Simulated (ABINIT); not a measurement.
# RbH (Fm-3m): a self-consistent loop beyond G0W0, cycle by cycle

Wanted: G0W0 and self-consistent gaps of RbH (Fm-3m), with the cost of the cycles.

Method: LDA and many-body steps on it, plane waves, in ABINIT 10.8.3.

Most raw output is cut from this account.

The database entry behind the starting cell differs from later determinations by our own check (0.1 to 0.3 % short, probably kX units), so it need not match the best structure at ambient conditions.

**1. The structure**

Symmetry: Fm-3m, No. 225, cubic system. Conventional cell: a = 6.037 Å, b = 6.037 Å, c = 6.037 Å, α = 90.00°, β = 90.00°, γ = 90.00°. Nearest to Rb lie 6 H at 3.02 Å. H has 6 Rb at 3.02 Å nearest. Farther neighbours are not listed.

The cell and positions come from the Crystallography Open Database and are kept as given unless a step says otherwise.

**2. Empty states on the mesh, 4×4×4 mesh, 59 bands**

This step: ABINIT 10.8.3; DFT, LDA, plane waves, norm-conserving pseudopotentials.

The sums over transitions need many empty states on a uniform mesh; this step solves for them.

run.abi

```
acell 3*1.0 Angstrom
rprim 
  0.000000000000 3.018500000000 3.018500000000
  3.018500000000 0.000000000000 3.018500000000
  3.018500000000 3.018500000000 0.000000000000
ntypat 2
znucl 37 1
natom 2
typat 1 2
xred 
  0.000000000000 0.000000000000 0.000000000000
  0.500000000000 0.500000000000 0.500000000000
pp_dirpath "pseudos"
pseudos "Rb.upf, H.upf"
ecut 31
ngkpt 4 4 4
nshiftk 1
shiftk 0 0 0
kptopt 1
chksymbreak 0
iscf -2
irdden 1
istwfk *1
nband 59
nbdbuf 4
tolwfr 1e-09
nstep 60
prtvol 0
indata_prefix "in"
outdata_prefix "out"
tmpdata_prefix "tmp"
```

Started as:

```sh
$ OMP_NUM_THREADS=1 mpirun -n 4 abinit run.abi > log
```

It took 13 s on 4 MPI ranks of Arm Neoverse V1, shared host; peak memory 0.29 GiB; 51 s of CPU time.

This step gave:

* gap: 2.536 eV
* k of the valence top: 0.5, 0, 0
* k of the conduction bottom: 0.5, 0, 0
* least direct gap: 2.536 eV
* k points computed: 8
* lowest point of the top converged band, above the valence top: 44.60 eV

On this mesh the gap is 2.536 eV.

The density comes from a self-consistent run that is not shown.

**3. Screening, 4×4×4 mesh, 55 bands, screening to 106.1 eV**

The RPA dielectric matrix is built and inverted for each q.

This step: RPA screening on LDA, plane waves, norm-conserving pseudopotentials.

Changes to run.abi since step 2:

```diff
@@ -20,10 +20,11 @@
 chksymbreak 0
-iscf -2
-irdden 1
 istwfk *1
-nband 59
-nbdbuf 4
-tolwfr 1e-09
-nstep 60
-prtvol 0
+occopt 1
+irdwfk 1
+optdriver 3
+nband 55
+ecuteps 3.9
+inclvkb 2
+awtr 1
+symchi 1
 indata_prefix "in"
```

Elapsed: 6.6 s, on 4 MPI ranks; peak memory 0.53 GiB; 26 s of CPU time.

This step gave:

```
ε∞ with local fields, on this mesh, along the program's q direction : 2.902
the same without local fields                                       : 3.318
plasma frequency                                                    : 15.83 eV
plane waves in the screening matrix                                 : 137
```

Local fields lower ε∞ by 13 %.

**4. G0W0**

The self-energy is evaluated for the states that the input lists, and the levels follow from it, in one-shot runs by the linearised quasiparticle equation.

This step: G0W0 on LDA, plane waves, norm-conserving pseudopotentials.

Changes to run.abi since step 3:

```diff
@@ -23,8 +23,17 @@
 irdwfk 1
-optdriver 3
+optdriver 4
 nband 55
+gwcalctyp 0
+ecutsigx 31
+symsigma 1
+nkptgw 2
+kptgw 
+  0.5000000000 0.0000000000 0.0000000000
+  0.0000000000 0.0000000000 0.0000000000
+bdgw 
+  3 8
+  2 9
 ecuteps 3.9
-inclvkb 2
-awtr 1
-symchi 1
+irdscr 1
+ppmodel 1
 indata_prefix "in"
```

Wall time 5 s (4 MPI ranks); peak memory 0.47 GiB.

This step gave:

| Item | Value |
| --- | --- |
| G0W0 gap on the points computed | 5.009 eV |
| starting gap on the mesh | 2.536 eV |
| k of the valence top | 0.5, 0, 0 |
| k of the conduction bottom | 0.5, 0, 0 |
| Z at the valence top | 0.782 |
| Z at the conduction bottom | 0.836 |
| least direct G0W0 gap on the computed points | 5.009 eV |

The gap on the mesh goes from 2.54 eV to 5.01 eV, a correction of +2.47 eV.

**5. evGW0, cycle 1**

This step: evGW0 on LDA, plane waves, norm-conserving pseudopotentials.

Changes to run.abi since step 4:

```diff
@@ -25,12 +25,24 @@
 nband 55
-gwcalctyp 0
+gwcalctyp 10
 ecutsigx 31
 symsigma 1
-nkptgw 2
+nkptgw 8
 kptgw 
+  0.0000000000 0.0000000000 0.0000000000
+  0.2500000000 0.0000000000 0.0000000000
   0.5000000000 0.0000000000 0.0000000000
-  0.0000000000 0.0000000000 0.0000000000
+  0.2500000000 0.2500000000 0.0000000000
+  0.5000000000 0.2500000000 0.0000000000
+  -0.2500000000 0.2500000000 0.0000000000
+  0.5000000000 0.5000000000 0.0000000000
+  -0.2500000000 0.5000000000 0.2500000000
 bdgw 
-  3 8
-  2 9
+  1 11
+  1 11
+  1 11
+  1 11
+  1 11
+  1 11
+  1 11
+  1 11
 ecuteps 3.9
```

The job ended after 33 s (4 MPI ranks; peak memory 1.1 GiB).

Numbers from this step:

| Item | Value |
| --- | --- |
| quasiparticle gap on the mesh | 5.615 eV |
| gap of the density functional on the mesh | 2.536 eV |
| k of the valence top | 0.5, 0, 0 |
| k of the conduction bottom | 0.5, 0, 0 |
| Z at the valence top | 0.782 |
| Z at the conduction bottom | 0.836 |
| least direct quasiparticle gap on the computed points | 5.615 eV |

Against G0W0 in ABINIT (4×4×4 mesh, 55 bands, screening to 106.1 eV, Godby-Needs plasmon pole), the gap moves by +0.606 eV. This first cycle still uses the starting levels; it takes the full correction, at all points of the mesh, and its linearised value is 5.009 eV.

**6. evGW0, cycle 2**

The corrected levels of the last cycle go back in.

Changes to run.abi since step 5:

```diff
@@ -50,2 +50,3 @@
 ppmodel 1
+irdqps 1
 indata_prefix "in"
```

The job ended after 33 s (4 MPI ranks; peak memory 1.1 GiB).

Numbers from this step:

```
quasiparticle gap on the mesh                         : 5.404 eV
gap of the density functional on the mesh             : 2.536 eV
k of the valence top                                  : 0.5, 0, 0
k of the conduction bottom                            : 0.5, 0, 0
least direct quasiparticle gap on the computed points : 5.404 eV
```

Against the cycle before, the gap moves by −0.211 eV.

**7. evGW0, cycle 3**

run.abi is that of step 6.

Elapsed: 33 s, on 4 MPI ranks; peak memory 1.1 GiB.

This step gave:

| Quantity | Value |
| --- | --- |
| quasiparticle gap on the mesh | 5.418 eV |
| gap of the density functional on the mesh | 2.536 eV |
| k of the valence top | 0.5, 0, 0 |
| k of the conduction bottom | 0.5, 0, 0 |
| least direct quasiparticle gap on the computed points | 5.418 eV |

Against the cycle before, the gap moves by +0.014 eV.

**8. evGW0, cycle 4**

run.abi is that of step 7.

Run time: 32 s. Hardware: 4 MPI ranks; peak memory 1.1 GiB.

This step gave:

```yaml
quasiparticle_gap_on_the_mesh: 5.417 eV
gap_of_the_density_functional_on_the_mesh: 2.536 eV
k_of_the_valence_top: 0.5, 0, 0
k_of_the_conduction_bottom: 0.5, 0, 0
least_direct_quasiparticle_gap_on_the_computed_points: 5.417 eV
```

Against the cycle before, the gap moves by −0.001 eV.

**9. Screening, 4×4×4 mesh, 55 bands, screening to 106.1 eV**

This step: RPA screening on LDA, plane waves, norm-conserving pseudopotentials.

run.abi

```
acell 3*1.0 Angstrom
rprim 
  0.000000000000 3.018500000000 3.018500000000
  3.018500000000 0.000000000000 3.018500000000
  3.018500000000 3.018500000000 0.000000000000
ntypat 2
znucl 37 1
natom 2
typat 1 2
xred 
  0.000000000000 0.000000000000 0.000000000000
  0.500000000000 0.500000000000 0.500000000000
pp_dirpath "pseudos"
pseudos "Rb.upf, H.upf"
ecut 31
ngkpt 4 4 4
nshiftk 1
shiftk 0 0 0
kptopt 1
chksymbreak 0
istwfk *1
occopt 1
irdwfk 1
optdriver 3
nband 55
ecuteps 3.9
inclvkb 2
awtr 1
symchi 1
gwcalctyp 10
mbpt_sciss 2.930 eV
nqptdm 1
qptdm 
  0 0 0
indata_prefix "in"
outdata_prefix "out"
tmpdata_prefix "tmp"
```

Run time: 2.8 s. Hardware: 4 MPI ranks; peak memory 0.14 GiB.

Numbers from this step:

```
ε∞ with local fields, on this mesh, along the program's q direction : 2.287
the same without local fields                                       : 2.534
plasma frequency                                                    : 15.83 eV
plane waves in the screening matrix                                 : 137
```

This screening uses the functional's bands under a rigid shift, the mean opening of the cycle before.

**10. Screening, 4×4×4 mesh, 55 bands, screening to 106.1 eV**

This step: RPA screening on LDA from quasiparticle energies, plane waves, norm-conserving pseudopotentials.

Changes to run.abi since step 9:

```diff
@@ -29,7 +29,13 @@
 symchi 1
+irdqps 1
 gwcalctyp 10
-mbpt_sciss 2.930 eV
-nqptdm 1
+nqptdm 7
 qptdm 
-  0 0 0
+  0.2500000000 0.0000000000 0.0000000000
+  0.5000000000 0.0000000000 0.0000000000
+  0.2500000000 0.2500000000 0.0000000000
+  0.5000000000 0.2500000000 0.0000000000
+  -0.2500000000 0.2500000000 0.0000000000
+  0.5000000000 0.5000000000 0.0000000000
+  -0.2500000000 0.5000000000 0.2500000000
 indata_prefix "in"
```

mrgscr.stdin

```
2
merged
q0_SCR
out_SCR
1
```

Started as:

```sh
$ OMP_NUM_THREADS=1 mpirun -n 4 abinit run.abi > log; mrgscr < mrgscr.stdin
```

Elapsed: 6.1 s, on 4 MPI ranks; peak memory 0.49 GiB.

This step gave:

| Property | Result |
| --- | --- |
| plasma frequency | 15.83 eV |
| plane waves in the screening matrix | 137 |

This screening reads the quasiparticle levels of the cycle before.

**11. evGW, cycle 1**

This step: evGW on LDA, plane waves, norm-conserving pseudopotentials.

Changes to run.abi since step 10:

```diff
@@ -23,12 +23,10 @@
 irdwfk 1
-optdriver 3
+optdriver 4
 nband 55
-ecuteps 3.9
-inclvkb 2
-awtr 1
-symchi 1
-irdqps 1
 gwcalctyp 10
-nqptdm 7
-qptdm 
+ecutsigx 31
+symsigma 1
+nkptgw 8
+kptgw 
+  0.0000000000 0.0000000000 0.0000000000
   0.2500000000 0.0000000000 0.0000000000
@@ -40,2 +38,15 @@
   -0.2500000000 0.5000000000 0.2500000000
+bdgw 
+  1 11
+  1 11
+  1 11
+  1 11
+  1 11
+  1 11
+  1 11
+  1 11
+ecuteps 3.9
+irdscr 1
+ppmodel 1
+irdqps 1
 indata_prefix "in"
```

Started as:

```sh
$ OMP_NUM_THREADS=1 mpirun -n 4 abinit run.abi > log
```

The job ended after 33 s (4 MPI ranks; peak memory 1.1 GiB).

Numbers from this step:

| Property | Result |
| --- | --- |
| quasiparticle gap on the mesh | 6.101 eV |
| gap of the density functional on the mesh | 2.536 eV |
| k of the valence top | 0.5, 0, 0 |
| k of the conduction bottom | 0.5, 0, 0 |
| least direct quasiparticle gap on the computed points | 6.101 eV |

Against G0W0 in ABINIT (4×4×4 mesh, 55 bands, screening to 106.1 eV, Godby-Needs plasmon pole), the gap moves by +1.092 eV.

**12. Screening, 4×4×4 mesh, 55 bands, screening to 106.1 eV**

This step: RPA screening on LDA, plane waves, norm-conserving pseudopotentials.

run.abi

```
acell 3*1.0 Angstrom
rprim 
  0.000000000000 3.018500000000 3.018500000000
  3.018500000000 0.000000000000 3.018500000000
  3.018500000000 3.018500000000 0.000000000000
ntypat 2
znucl 37 1
natom 2
typat 1 2
xred 
  0.000000000000 0.000000000000 0.000000000000
  0.500000000000 0.500000000000 0.500000000000
pp_dirpath "pseudos"
pseudos "Rb.upf, H.upf"
ecut 31
ngkpt 4 4 4
nshiftk 1
shiftk 0 0 0
kptopt 1
chksymbreak 0
istwfk *1
occopt 1
irdwfk 1
optdriver 3
nband 55
ecuteps 3.9
inclvkb 2
awtr 1
symchi 1
gwcalctyp 10
mbpt_sciss 3.677 eV
nqptdm 1
qptdm 
  0 0 0
indata_prefix "in"
outdata_prefix "out"
tmpdata_prefix "tmp"
```

Run time: 2.7 s. Hardware: 4 MPI ranks; peak memory 0.14 GiB; 11 s of CPU time.

This step gave:

- ε∞ with local fields, on this mesh, along the program's q direction: 2.199
- the same without local fields: 2.423
- plasma frequency: 15.83 eV
- plane waves in the screening matrix: 137

This screening uses the functional's bands under a rigid shift, the mean opening of the cycle before.

**13. Screening, 4×4×4 mesh, 55 bands, screening to 106.1 eV**

This step: RPA screening on LDA from quasiparticle energies, plane waves, norm-conserving pseudopotentials.

Changes to run.abi since step 12:

```diff
@@ -29,7 +29,13 @@
 symchi 1
+irdqps 1
 gwcalctyp 10
-mbpt_sciss 3.677 eV
-nqptdm 1
+nqptdm 7
 qptdm 
-  0 0 0
+  0.2500000000 0.0000000000 0.0000000000
+  0.5000000000 0.0000000000 0.0000000000
+  0.2500000000 0.2500000000 0.0000000000
+  0.5000000000 0.2500000000 0.0000000000
+  -0.2500000000 0.2500000000 0.0000000000
+  0.5000000000 0.5000000000 0.0000000000
+  -0.2500000000 0.5000000000 0.2500000000
 indata_prefix "in"
```

mrgscr.stdin is that of step 10.

Started as:

```sh
$ OMP_NUM_THREADS=1 mpirun -n 4 abinit run.abi > log; mrgscr < mrgscr.stdin
```

The job ended after 6.1 s (4 MPI ranks; peak memory 0.49 GiB; 24 s of CPU time).

Numbers from this step:

* plasma frequency: 15.83 eV
* plane waves in the screening matrix: 137

This screening reads the quasiparticle levels of the cycle before.

**14. evGW, cycle 2**

This step: evGW on LDA, plane waves, norm-conserving pseudopotentials.

Changes to run.abi since step 13:

```diff
@@ -23,12 +23,10 @@
 irdwfk 1
-optdriver 3
+optdriver 4
 nband 55
-ecuteps 3.9
-inclvkb 2
-awtr 1
-symchi 1
-irdqps 1
 gwcalctyp 10
-nqptdm 7
-qptdm 
+ecutsigx 31
+symsigma 1
+nkptgw 8
+kptgw 
+  0.0000000000 0.0000000000 0.0000000000
   0.2500000000 0.0000000000 0.0000000000
@@ -40,2 +38,15 @@
   -0.2500000000 0.5000000000 0.2500000000
+bdgw 
+  1 11
+  1 11
+  1 11
+  1 11
+  1 11
+  1 11
+  1 11
+  1 11
+ecuteps 3.9
+irdscr 1
+ppmodel 1
+irdqps 1
 indata_prefix "in"
```

Started as:

```sh
$ OMP_NUM_THREADS=1 mpirun -n 4 abinit run.abi > log
```

Run time: 32 s. Hardware: 4 MPI ranks; peak memory 1.1 GiB.

Numbers from this step:

```yaml
quasiparticle_gap_on_the_mesh: 6.201 eV
gap_of_the_density_functional_on_the_mesh: 2.536 eV
k_of_the_valence_top: 0.5, 0, 0
k_of_the_conduction_bottom: 0.5, 0, 0
least_direct_quasiparticle_gap_on_the_computed_points: 6.201 eV
```

Against the cycle before, the gap moves by +0.100 eV.

**15. Screening, 4×4×4 mesh, 55 bands, screening to 106.1 eV**

This step: RPA screening on LDA, plane waves, norm-conserving pseudopotentials.

run.abi

```
acell 3*1.0 Angstrom
rprim 
  0.000000000000 3.018500000000 3.018500000000
  3.018500000000 0.000000000000 3.018500000000
  3.018500000000 3.018500000000 0.000000000000
ntypat 2
znucl 37 1
natom 2
typat 1 2
xred 
  0.000000000000 0.000000000000 0.000000000000
  0.500000000000 0.500000000000 0.500000000000
pp_dirpath "pseudos"
pseudos "Rb.upf, H.upf"
ecut 31
ngkpt 4 4 4
nshiftk 1
shiftk 0 0 0
kptopt 1
chksymbreak 0
istwfk *1
occopt 1
irdwfk 1
optdriver 3
nband 55
ecuteps 3.9
inclvkb 2
awtr 1
symchi 1
gwcalctyp 10
mbpt_sciss 3.780 eV
nqptdm 1
qptdm 
  0 0 0
indata_prefix "in"
outdata_prefix "out"
tmpdata_prefix "tmp"
```

It took 2.8 s on 4 MPI ranks; peak memory 0.14 GiB.

Numbers from this step:

- ε∞ with local fields, on this mesh, along the program's q direction: 2.188
- the same without local fields: 2.409
- plasma frequency: 15.83 eV
- plane waves in the screening matrix: 137

This screening uses the functional's bands under a rigid shift, the mean opening of the cycle before.

**16. Screening, 4×4×4 mesh, 55 bands, screening to 106.1 eV**

This step: RPA screening on LDA from quasiparticle energies, plane waves, norm-conserving pseudopotentials.

Changes to run.abi since step 15:

```diff
@@ -29,7 +29,13 @@
 symchi 1
+irdqps 1
 gwcalctyp 10
-mbpt_sciss 3.780 eV
-nqptdm 1
+nqptdm 7
 qptdm 
-  0 0 0
+  0.2500000000 0.0000000000 0.0000000000
+  0.5000000000 0.0000000000 0.0000000000
+  0.2500000000 0.2500000000 0.0000000000
+  0.5000000000 0.2500000000 0.0000000000
+  -0.2500000000 0.2500000000 0.0000000000
+  0.5000000000 0.5000000000 0.0000000000
+  -0.2500000000 0.5000000000 0.2500000000
 indata_prefix "in"
```

mrgscr.stdin is that of step 13.

Started as:

```sh
$ OMP_NUM_THREADS=1 mpirun -n 4 abinit run.abi > log; mrgscr < mrgscr.stdin
```

Wall time 6 s (4 MPI ranks); peak memory 0.49 GiB.

This step gave:

```
plasma frequency                    : 15.83 eV
plane waves in the screening matrix : 137
```

This screening reads the quasiparticle levels of the cycle before.

[end of part 1 of 2]

[Paths, hosts, dates, memory and timing lines, banners, echoed tables and standing remarks are left out of the program output.]

[Logs are printed without paths, hosts, clocks, repeated set-up lines and the standing remarks that a program may print on its own settings, such as how far it seeks lower states.]

[Runs of the session that timed out or met a known fault of the program may be left out.]

[Hosts, paths, dates, database ids (printed as entryN), source tags and the programs' standing remarks are cut or masked in the printed files.]

[G0W0 gaps are taken among the corrected bands and points alone; a level outside them can change the order at an edge.]

[Where the unnamed code stands beside ABINIT at settings called matched, ABINIT's density can come from a denser mesh and the files from another edition; pairs whose starting gaps differed by over 0.03 eV were left out, so agreement reads better than it is.]
